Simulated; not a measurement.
# The substitutional impurity B_Ca in CaO (Fm-3m) at charge +1

Wanted: the geometry of B_Ca at charge +1 in CaO (Fm-3m), and the states that it brings. We take a cell of 64 host atoms with 1 Ca taken out and 1 B put in.

Method: plane-wave PAW DFT, PBE; relaxation and single points of a defect supercell at fixed charge in a uniform background.

## 1. Set-up

The cell holds 64 atoms: 31 Ca, 32 O and 1 B. Its edges and angles: a = 9.660 Å, b = 9.660 Å, c = 9.660 Å, α = 90.0°, β = 90.0°, γ = 90.0°. It derives from CaO (space group Fm-3m). Nearest the centre at fractional (0.500, 0.500, 0.500): B57 at 0.00 Å, O31 at 2.42 Å, O61 at 2.42 Å, O53 at 2.42 Å, O63 at 2.42 Å, O62 at 2.42 Å, O46 at 2.42 Å, Ca12 at 3.42 Å. The cell carries charge +1.

As a file:

```xyz
64
Lattice="9.6604 0.0000 0.0000 0.0000 9.6604 0.0000 0.0000 0.0000 9.6604" Properties=species:S:1:pos:R:3 pbc="T T T"
Ca    0.0000    0.0000    0.0000
Ca    0.0000    2.4151    2.4151
Ca    2.4151    0.0000    2.4151
Ca    2.4151    2.4151    0.0000
O     0.0000    0.0000    2.4151
O     0.0000    2.4151    0.0000
O     2.4151    0.0000    0.0000
O     2.4151    2.4151    2.4151
Ca    0.0000    0.0000    4.8302
Ca    0.0000    2.4151    7.2453
Ca    2.4151    0.0000    7.2453
Ca    2.4151    2.4151    4.8302
O     0.0000    0.0000    7.2453
O     0.0000    2.4151    4.8302
O     2.4151    0.0000    4.8302
O     2.4151    2.4151    7.2453
Ca    0.0000    4.8302    0.0000
Ca    0.0000    7.2453    2.4151
Ca    2.4151    4.8302    2.4151
Ca    2.4151    7.2453    0.0000
O     0.0000    4.8302    2.4151
O     0.0000    7.2453    0.0000
O     2.4151    4.8302    0.0000
O     2.4151    7.2453    2.4151
Ca    0.0000    4.8302    4.8302
Ca    0.0000    7.2453    7.2453
Ca    2.4151    4.8302    7.2453
Ca    2.4151    7.2453    4.8302
O     0.0000    4.8302    7.2453
O     0.0000    7.2453    4.8302
O     2.4151    4.8302    4.8302
O     2.4151    7.2453    7.2453
Ca    4.8302    0.0000    0.0000
Ca    4.8302    2.4151    2.4151
Ca    7.2453    0.0000    2.4151
Ca    7.2453    2.4151    0.0000
O     4.8302    0.0000    2.4151
O     4.8302    2.4151    0.0000
O     7.2453    0.0000    0.0000
O     7.2453    2.4151    2.4151
Ca    4.8302    0.0000    4.8302
Ca    4.8302    2.4151    7.2453
Ca    7.2453    0.0000    7.2453
Ca    7.2453    2.4151    4.8302
O     4.8302    0.0000    7.2453
O     4.8302    2.4151    4.8302
O     7.2453    0.0000    4.8302
O     7.2453    2.4151    7.2453
Ca    4.8302    4.8302    0.0000
Ca    4.8302    7.2453    2.4151
Ca    7.2453    4.8302    2.4151
Ca    7.2453    7.2453    0.0000
O     4.8302    4.8302    2.4151
O     4.8302    7.2453    0.0000
O     7.2453    4.8302    0.0000
O     7.2453    7.2453    2.4151
B     4.8302    4.8302    4.8302
Ca    4.8302    7.2453    7.2453
Ca    7.2453    4.8302    7.2453
Ca    7.2453    7.2453    4.8302
O     4.8302    4.8302    7.2453
O     4.8302    7.2453    4.8302
O     7.2453    4.8302    4.8302
O     7.2453    7.2453    7.2453
```

Known beforehand: the electronic dielectric constant, 3.79, and the static one, 16.74, from a response run on this crystal (DFPT, PBE) at that run's own cell.

The cell's shortest repeat is 9.7 Å.

## 2. Relaxation, PBE

Random displacements of about 0.03 Å break the site symmetry at the start, so that the relaxation can reach a distorted minimum if there is one. Forces are taken at the zone centre alone. The cell holds 1 electron fewer than the neutral one, with a uniform background that keeps it neutral on the whole.

qp1.relax_smeared/input.yaml reads:

```yaml
crystal:
  lattice:
    - [4.83021057, 0.0, 0.0]
    - [0.0, 4.83021057, 0.0]
    - [0.0, 0.0, 4.83021057]
  atoms:
    - { symbol: Ca, position: [0.0, 0.0, 0.0] }
    - { symbol: Ca, position: [0.0, 0.5, 0.5] }
    - { symbol: Ca, position: [0.5, 0.0, 0.5] }
    - { symbol: Ca, position: [0.5, 0.5, 0.0] }
    - { symbol: O, position: [0.0, 0.0, 0.5] }
    - { symbol: O, position: [0.0, 0.5, 0.0] }
    - { symbol: O, position: [0.5, 0.0, 0.0] }
    - { symbol: O, position: [0.5, 0.5, 0.5] }
  supercell: [2, 2, 2]
  defects: [{ substitution: { at: 56, symbol: B } }]
total_charge: 1
basis:
  ecutwfc: 420
  xc_grid: 2
hamiltonian:
  xc: pbe
  pseudopotentials: { kind: paw, paw: { folder: soft_1 } }
kpoints:
  mp_grid: { grid: [1, 1, 1] }
scf:
  occupations: { method: fermi_dirac, width: 0.01 }
  max_iter: 100
output:
  forces: true
  charged_corrections: { epsilon: 3.79, static_epsilon: 16.74 }
relax:
  f_tol: 0.008
  max_steps: 80
  random_displacement: { amplitude: 0.03, seed: 5 }
checkpoint:
  write: "../qp1.relax_smeared.run"
  compress: false
  write_wavefunctions: true
  write_every: 100000
```

Started as:

```console
dft run input.yaml --threads 4 --pin off --max-ram 7536MiB --backend cpu --events-out ev --progress --plain --runs-dir out
```

Numbers of over 12 decimals in the logs are rounded to 6 here.

The log of the run:

```text
[... repeated set-up lines and file paths are left out, and long positions are rounded to six places ...]
Engine: dft, aarch64-unknown-linux-gnu
Pseudopotentials: kind: paw
Pseudopotential: Ca, paw, valence charge 10, recommended cutoff 420 eV (normal), soft_1/Ca.paw
Pseudopotential: O, paw, valence charge 6, recommended cutoff 420 eV (normal), soft_1/O.paw
Pseudopotential: B, paw, valence charge 3, recommended cutoff 420 eV (normal), soft_1/B.paw
Functional definition: PBE
  parameter kappa = 0.804
  parameter beta = 0.066725
  exchange = pbe_x(kappa = kappa, mu = beta*pi^2/3)
  correlation = pbe_c(beta = beta)
Crystal: 64 atoms, lattice volume = 901.547 Å³
Basis set: ecut = 420 eV, 17557 PW (Γ), exchange–correlation on 144×144×144 points (8 copies of the dense FFT grid, shifted against one another)
Bands: 316, of which v1, the nominal top of the filled ones, is band 252 counted from 1 (251 counted from 0)
Symmetry: 1 space group operations
k-points: 1
Non-local potential: Ca, projectors of the file, l = 0: 3, l = 1: 2, l = 2: 2
Non-local potential: O, projectors of the file, l = 0: 2, l = 1: 2, l = 2: 1
Non-local potential: B, projectors of the file, l = 0: 2, l = 1: 2, l = 2: 1
PAW form: soft (Blöchl's): semilocal exchange-correlation on the pseudo side does not see the compensation charge
PAW one-centre angular grid: Ca, 110 points (default); XC on 64 Gauss nodes
PAW one-centre angular grid: O, 110 points (default); XC on 64 Gauss nodes
PAW one-centre angular grid: B, 110 points (default); XC on 64 Gauss nodes
Initial density: superposition of atomic densities (chi_scale 0.1, normalization cell, long waves kept (reshape's long-wave potential 0.30 eV rms))
Initial wavefunctions: pseudopotential atomic-orbital guess
Functional: x = pbe(κ = 0.804, μ = 0.219515), c = pbe(β = 0.066725)
SCF iter   1: F=—  HF=-74769.964615 eV  |F-HF|=—  |Δ(HF+E_count)|=         —  Δρ=1.00e-1  dr2=1.16e2  ethr=3.10e-3  ⟨swp⟩=7.0  Hψ=1331  notcnv=0  defer=40
preconditioner: auto → Resta (q_TF=auto, 2.476 Å⁻¹)  ε∞=3.5  [insulator: Δε(μ)=1.221 eV  Ē_g=16.534 eV  σ=0.010 eV  W_gap=1.00  n_scr=250 (ndim 8)  ℏωp=26.0 eV  f_vac=0.000  D(μ)=0.00/eV (n_scr^D=0)  ε∞_Penn≈3.5]
SCF iter   2: F=—  HF=-74743.798487 eV  |F-HF|=—  |Δ(HF+E_count)|=    2.62e1  Δρ=2.85e-2  dr2=1.34e1  ethr=3.10e-3  ⟨swp⟩=4.0  Hψ=633  notcnv=0  defer=60
SCF iter   3: F=—  HF=-74742.046264 eV  |F-HF|=—  |Δ(HF+E_count)|=    1.75e0  Δρ=1.40e-2  dr2=2.45e0  ethr=2.65e-3  ⟨swp⟩=3.0  Hψ=465  notcnv=0  defer=60
SCF iter   4: F=—  HF=-74742.178414 eV  |F-HF|=—  |Δ(HF+E_count)|=   1.32e-1  Δρ=1.59e-2  dr2=5.84e0  ethr=4.87e-4  ⟨swp⟩=23.0  Hψ=1598  notcnv=0  defer=59  recentre
SCF iter   5: F=—  HF=-74742.189717 eV  |F-HF|=—  |Δ(HF+E_count)|=   1.13e-2  Δρ=7.17e-3  dr2=8.14e-1  ethr=4.87e-4  ⟨swp⟩=19.0  Hψ=1508  notcnv=0  defer=60
SCF iter   6: F=—  HF=-74742.206877 eV  |F-HF|=—  |Δ(HF+E_count)|=   1.72e-2  Δρ=3.48e-3  dr2=1.70e-1  ethr=1.62e-4  ⟨swp⟩=12.0  Hψ=1252  notcnv=0  defer=58
SCF iter   7: F=—  HF=-74742.200389 eV  |F-HF|=—  |Δ(HF+E_count)|=   6.49e-3  Δρ=7.65e-4  dr2=1.23e-2  ethr=3.38e-5  ⟨swp⟩=6.0  Hψ=360  notcnv=0  defer=58
SCF iter   8: F=—  HF=-74742.201418 eV  |F-HF|=—  |Δ(HF+E_count)|=   1.03e-3  Δρ=7.32e-4  dr2=1.41e-2  ethr=2.43e-6  ⟨swp⟩=2.0  Hψ=404  notcnv=0  defer=58
SCF iter   9: F=—  HF=-74742.201137 eV  |F-HF|=—  |Δ(HF+E_count)|=   2.81e-4  Δρ=1.19e-4  dr2=3.19e-4  ethr=2.43e-6  ⟨swp⟩=1.0  Hψ=258  notcnv=0  defer=58
SCF iter  10: F=—  HF=-74742.202291 eV  |F-HF|=—  |Δ(HF+E_count)|=   1.15e-3  Δρ=6.04e-5  dr2=8.25e-5  ethr=6.34e-8  ⟨swp⟩=2.0  Hψ=479  notcnv=0  defer=58
SCF iter  11: F=-74742.202290 eV  HF=-74742.202291 eV  |F-HF|=1.03e-6  |Δ(HF+E_count)|=   4.05e-7  Δρ=1.15e-5  dr2=1.58e-6  ethr=3.17e-10  ⟨swp⟩=3.0  Hψ=923  notcnv=0
SCF 1 converged in 11 iterations: F = -74742.202290 eV  dr2 = 1.58e-6
  greatest PAW one-centre occupation: 0.995 electrons in one spin orbital (limit 2), on the Ca atom at site 49 (counted from 0), in its partial waves of l = 0
relax step   1: F+E_penalty+E_count = -74742.20228998 eV  Δ(F+E_penalty+E_count) = +0.000e0 eV  max|allowed force component| = 1.131e0 eV/Å  Δτ_max = 0.0000 Å  (11 SCF iters, dr2 threshold 1.60e-6 eV, accepted)
[... the SCF cycles and remarks between the steps are left out from here to the last step ...]
relax step   2: F+E_penalty+E_count = -74743.17987776 eV  Δ(F+E_penalty+E_count) = -9.776e-1 eV  max|allowed force component| = 1.179e0 eV/Å  Δτ_max = 0.1857 Å  (6 SCF iters, dr2 threshold 7.99e-5 eV, accepted)
relax step   3: F+E_penalty+E_count = -74744.26459348 eV  Δ(F+E_penalty+E_count) = -1.085e0 eV  max|allowed force component| = 1.674e0 eV/Å  Δτ_max = 0.1952 Å  (6 SCF iters, dr2 threshold 8.69e-5 eV, accepted)
relax step   4: F+E_penalty+E_count = -74745.52490509 eV  Δ(F+E_penalty+E_count) = -1.260e0 eV  max|allowed force component| = 2.028e0 eV/Å  Δτ_max = 0.1944 Å  (6 SCF iters, dr2 threshold 1.00e-4 eV, accepted)
relax step   5: F+E_penalty+E_count = -74746.55808141 eV  Δ(F+E_penalty+E_count) = -1.033e0 eV  max|allowed force component| = 2.501e0 eV/Å  Δτ_max = 0.1953 Å  (6 SCF iters, dr2 threshold 1.00e-4 eV, accepted)
relax step   6: F+E_penalty+E_count = -74747.68922706 eV  Δ(F+E_penalty+E_count) = -1.131e0 eV  max|allowed force component| = 2.794e0 eV/Å  Δτ_max = 0.1928 Å  (6 SCF iters, dr2 threshold 1.00e-4 eV, accepted)
relax step   7: F+E_penalty+E_count = -74749.04689817 eV  Δ(F+E_penalty+E_count) = -1.358e0 eV  max|allowed force component| = 2.520e0 eV/Å  Δτ_max = 0.1931 Å  (6 SCF iters, dr2 threshold 1.00e-4 eV, accepted)
relax step   8: F+E_penalty+E_count = -74750.10388370 eV  Δ(F+E_penalty+E_count) = -1.057e0 eV  max|allowed force component| = 1.607e0 eV/Å  Δτ_max = 0.2000 Å  (6 SCF iters, dr2 threshold 1.00e-4 eV, accepted)
relax step   9: F+E_penalty+E_count = -74750.45853585 eV  Δ(F+E_penalty+E_count) = -3.547e-1 eV  max|allowed force component| = 1.339e0 eV/Å  Δτ_max = 0.2000 Å  (5 SCF iters, dr2 threshold 1.00e-4 eV, accepted)
relax step  10: F+E_penalty+E_count = -74750.66639602 eV  Δ(F+E_penalty+E_count) = -2.079e-1 eV  max|allowed force component| = 1.302e-1 eV/Å  Δτ_max = 0.2000 Å  (6 SCF iters, dr2 threshold 1.00e-4 eV, accepted)
relax step  11: F+E_penalty+E_count = -74750.67956047 eV  Δ(F+E_penalty+E_count) = -1.316e-2 eV  max|allowed force component| = 2.409e-2 eV/Å  Δτ_max = 0.0199 Å  (7 SCF iters, dr2 threshold 1.06e-6 eV, accepted)
SCF iter   1: F=—  HF=-74750.679588 eV  |F-HF|=—  |Δ(HF+E_count)|=         —  Δρ=2.01e-4  dr2=3.46e-4  ethr=8.24e-7  ⟨swp⟩=5.0  Hψ=744  notcnv=0  defer=60
SCF iter   2: F=—  HF=-74750.679484 eV  |F-HF|=—  |Δ(HF+E_count)|=   1.04e-4  Δρ=9.64e-5  dr2=7.05e-5  ethr=6.87e-8  ⟨swp⟩=2.0  Hψ=499  notcnv=0  defer=60
SCF iter   3: F=—  HF=-74750.678061 eV  |F-HF|=—  |Δ(HF+E_count)|=   1.42e-3  Δρ=4.04e-5  dr2=1.16e-5  ethr=1.40e-8  ⟨swp⟩=2.0  Hψ=508  notcnv=0  defer=60
SCF iter   4: F=—  HF=-74750.679857 eV  |F-HF|=—  |Δ(HF+E_count)|=   1.80e-3  Δρ=1.56e-5  dr2=1.69e-6  ethr=2.30e-9  ⟨swp⟩=2.0  Hψ=383  notcnv=0  defer=60
SCF iter   5: F=—  HF=-74750.679858 eV  |F-HF|=—  |Δ(HF+E_count)|=   2.18e-7  Δρ=3.79e-6  dr2=1.17e-7  ethr=3.35e-10  ⟨swp⟩=2.0  Hψ=379  notcnv=0  defer=60
SCF iter   6: F=-74750.679858 eV  HF=-74750.679858 eV  |F-HF|=1.38e-8  |Δ(HF+E_count)|=   6.06e-8  Δρ=2.11e-6  dr2=3.32e-8  ethr=1.27e-11  ⟨swp⟩=4.0  Hψ=920  notcnv=0
SCF 12 converged in 6 iterations: F = -74750.679858 eV  dr2 = 3.32e-8
relax step  12: F+E_penalty+E_count = -74750.67985767 eV  Δ(F+E_penalty+E_count) = -2.972e-4 eV  max|allowed force component| = 4.040e-3 eV/Å  Δτ_max = 0.0036 Å  (6 SCF iters, accepted)
NSCF: frozen V_eff on 1 k-points
the band table was solved once a step of the walk had ended and its energy, with any forces and stress, was formed, with the checks that follow a solve (1337 applications of the Hamiltonian). They found nothing against the state; [...]
SCF converged after 6 iterations
Free energy (F): -74750.679858 eV
Harris-Foulkes:  -74750.679858 eV  (|F-HF|=1.38e-8)
Internal energy: -74750.679858 eV  (E = F + TS)
E sigma→0 (E₀):  -74750.679858 eV
Fermi energy:    9.249161 eV
--- Per-component energies (eV) ---
  E_band       = -3322.814210
  E_kinetic    = 13386.262005
  E_local      = -28975.637504  (includes V_loc(G=0)·N_el)
  E_nonlocal   = 4474.844556
  E_hartree    = 9681.209284
  E_xc         = -6344.758829
  E_vxc        = -7958.187170  (∫ρ·V_xc dr)
  E_paw        = -32101.026579  (= ΣΔE_a)
  E_vpaw       = -3612.531831  (= ΣTr[D̂ρ^β])
  E_aug_tail   = 0.024126  (compensation charges beyond the density's cutoff)
  E_ewald      = -34871.596917
  E_smearing   = -0.000000  (= −TS)
  E_closure    = 0.000000  (closes the sum)
  E_deformation_potential = 18.573824  (in the stress; not in F)
  Σ components = -74750.679858   (vs F -74750.679858, Δ=0.00e0)
--- Forces (eV/Å), atoms counted from 1 ---
  atom   1  Ca    -0.00035096    -0.00012226     0.00037513
  atom   2  Ca     0.00037264    -0.00005546    -0.00030550
  [... 9 atoms left out ...]
  atom  12  Ca    -0.00356990    -0.00368318    -0.00169479
  [... 6 atoms left out ...]
  atom  19  Ca     0.00000079    -0.00019756     0.00151206
  [... 11 atoms left out ...]
  atom  31  O     -0.00157648     0.00132414    -0.00145320
  [... 2 atoms left out ...]
  atom  34  Ca    -0.00003869    -0.00041228     0.00109838
  [... 11 atoms left out ...]
  atom  46  O      0.00109605    -0.00098779    -0.00130627
  [... 6 atoms left out ...]
  atom  53  O     -0.00009798    -0.00001659    -0.00001698
  [... 3 atoms left out ...]
  atom  57  B      0.00404108     0.00333328    -0.00394500
  [... 3 atoms left out ...]
  atom  61  O      0.00124990     0.00123140     0.00148399
  atom  62  O     -0.00003808    -0.00018152    -0.00005711
  atom  63  O     -0.00000192    -0.00004652     0.00005251
  [... 1 atom left out ...]
  max |Σ_I F_I| component: 9.41e-5 eV/Å
--- Charged-cell corrections in eV (Makov–Payne, q = +1.000 e, ε = 16.740) ---
  F (periodic)     = -74750.679858  (uncorrected; the corrections below are reported, never added to it)
  E_corr1          = +0.126321  (monopole, q²α_M/2εL)
  F Makov-Payne    = -74750.553537  (F + E_corr1; no measured alignment; for a localised charge, not one spread in a band: unchecked)
  no potential alignment in this run, which stands beside a crystal: run the host's input off dft write-host-input, and read the two finished runs by dft place-levels (neither reads a slab, a wire or a sheet, whose cell leaves a vacuum)
--- Band table (eV) ---
  k-point 0: bands = ["-30.4493", "-30.4330", "-30.4329", "-30.4109", [... 308 left out ...] "15.0086", "15.0370", "15.0371", "15.0558"]
--- Relaxed structure (12 steps of the walk, 12 accepted, 0 SCFs on fresh bases) ---
  F+E_penalty+E_count = -74750.67985767 eV   max|allowed force component| = 4.040e-3 eV/Å
  atoms:
    - { symbol: Ca, position: [-0.001757, -0.001851, 0.001555] }
    - { symbol: Ca, position: [-0.000725, 0.251384, 0.249097] }
    [... 9 atoms left out ...]
    - { symbol: Ca, position: [0.239132, 0.239049, 0.499513] }
    [... 6 atoms left out ...]
    - { symbol: Ca, position: [0.259931, 0.499132, 0.246734] }
    [... 11 atoms left out ...]
    - { symbol: O, position: [0.307666, 0.486201, 0.513525] }
    [... 2 atoms left out ...]
    - { symbol: Ca, position: [0.499221, 0.259853, 0.246751] }
    [... 11 atoms left out ...]
    - { symbol: O, position: [0.486280, 0.307585, 0.513525] }
    [... 6 atoms left out ...]
    - { symbol: O, position: [0.502790, 0.502703, 0.224117] }
    [... 3 atoms left out ...]
    - { symbol: B, position: [0.433527, 0.433448, 0.566277] }
    [... 3 atoms left out ...]
    - { symbol: O, position: [0.486280, 0.486203, 0.692138] }
    - { symbol: O, position: [0.502789, 0.775593, 0.497010] }
    - { symbol: O, position: [0.775683, 0.502704, 0.497008] }
    [... 1 atom left out ...]
```

Elapsed: 88 s, on 4 threads of Arm Neoverse V1, shared host; peak memory 1.2 GiB.

Relaxation path:

```
step  energy less that of the first step (eV)  largest force component (eV/Å)
   1                                   0.0000                          1.1309
   2                                  -0.9776                          1.1794
   3                                  -2.0623                          1.6741
   4                                  -3.3226                          2.0279
   5                                  -4.3558                          2.5011
   6                                  -5.4869                          2.7941
   7                                  -6.8446                          2.5199
   8                                  -7.9016                          1.6075
   9                                  -8.2562                          1.3385
  10                                  -8.4641                          0.1302
  11                                  -8.4773                          0.0241
  12                                  -8.4776                          0.0040
```

The atoms that moved most (Å, from the sites as typed, ahead of the random displacement, the mean shift of all atoms taken out):

```
atom      dx      dy      dz  length
 B57  -0.643  -0.643   0.643   1.114
 O46  -0.134   0.556   0.134   0.587
 O31   0.556  -0.134   0.134   0.587
 O61  -0.134  -0.134  -0.556   0.587
 O63   0.247   0.026  -0.026   0.250
 O53   0.026   0.026  -0.247   0.250
 O62   0.026   0.247  -0.026   0.250
Ca27  -0.106   0.002   0.106   0.150
```

The largest force component ends at 0.0040 eV/Å, within the tolerance of 0.008 eV/Å. The energy fell by 8.48 eV, counted from the randomly displaced start.

Neighbours of B57 at the end:

```
atom  distance (Å)
 O31         1.413
 O61         1.413
 O46         1.413
Ca27         2.733
Ca12         2.733
Ca42         2.733
 O16         3.076
 O62         3.438
 O63         3.438
 O53         3.438
```

Among the atoms that came to bonding distance: O31–B57 1.41 Å (from 2.42); O46–B57 1.41 Å (from 2.42); O61–B57 1.41 Å (from 2.42).

(Continued in part 2 of 2.)

[Logs are printed without paths, hosts, clocks, repeated set-up lines and the standing remarks that a program may print on its own settings, such as how far it seeks lower states.]

[Hosts, paths, dates, database ids (printed as entryN), source tags and the programs' standing remarks are cut or masked in the printed files.]

[A defect's name tells the site on which it was built; relaxed atoms can leave that site.]

[For some hosts the program warned that the k-mesh of the response run may be too coarse for force constants and the static dielectric constant; such warnings are not shown here.]
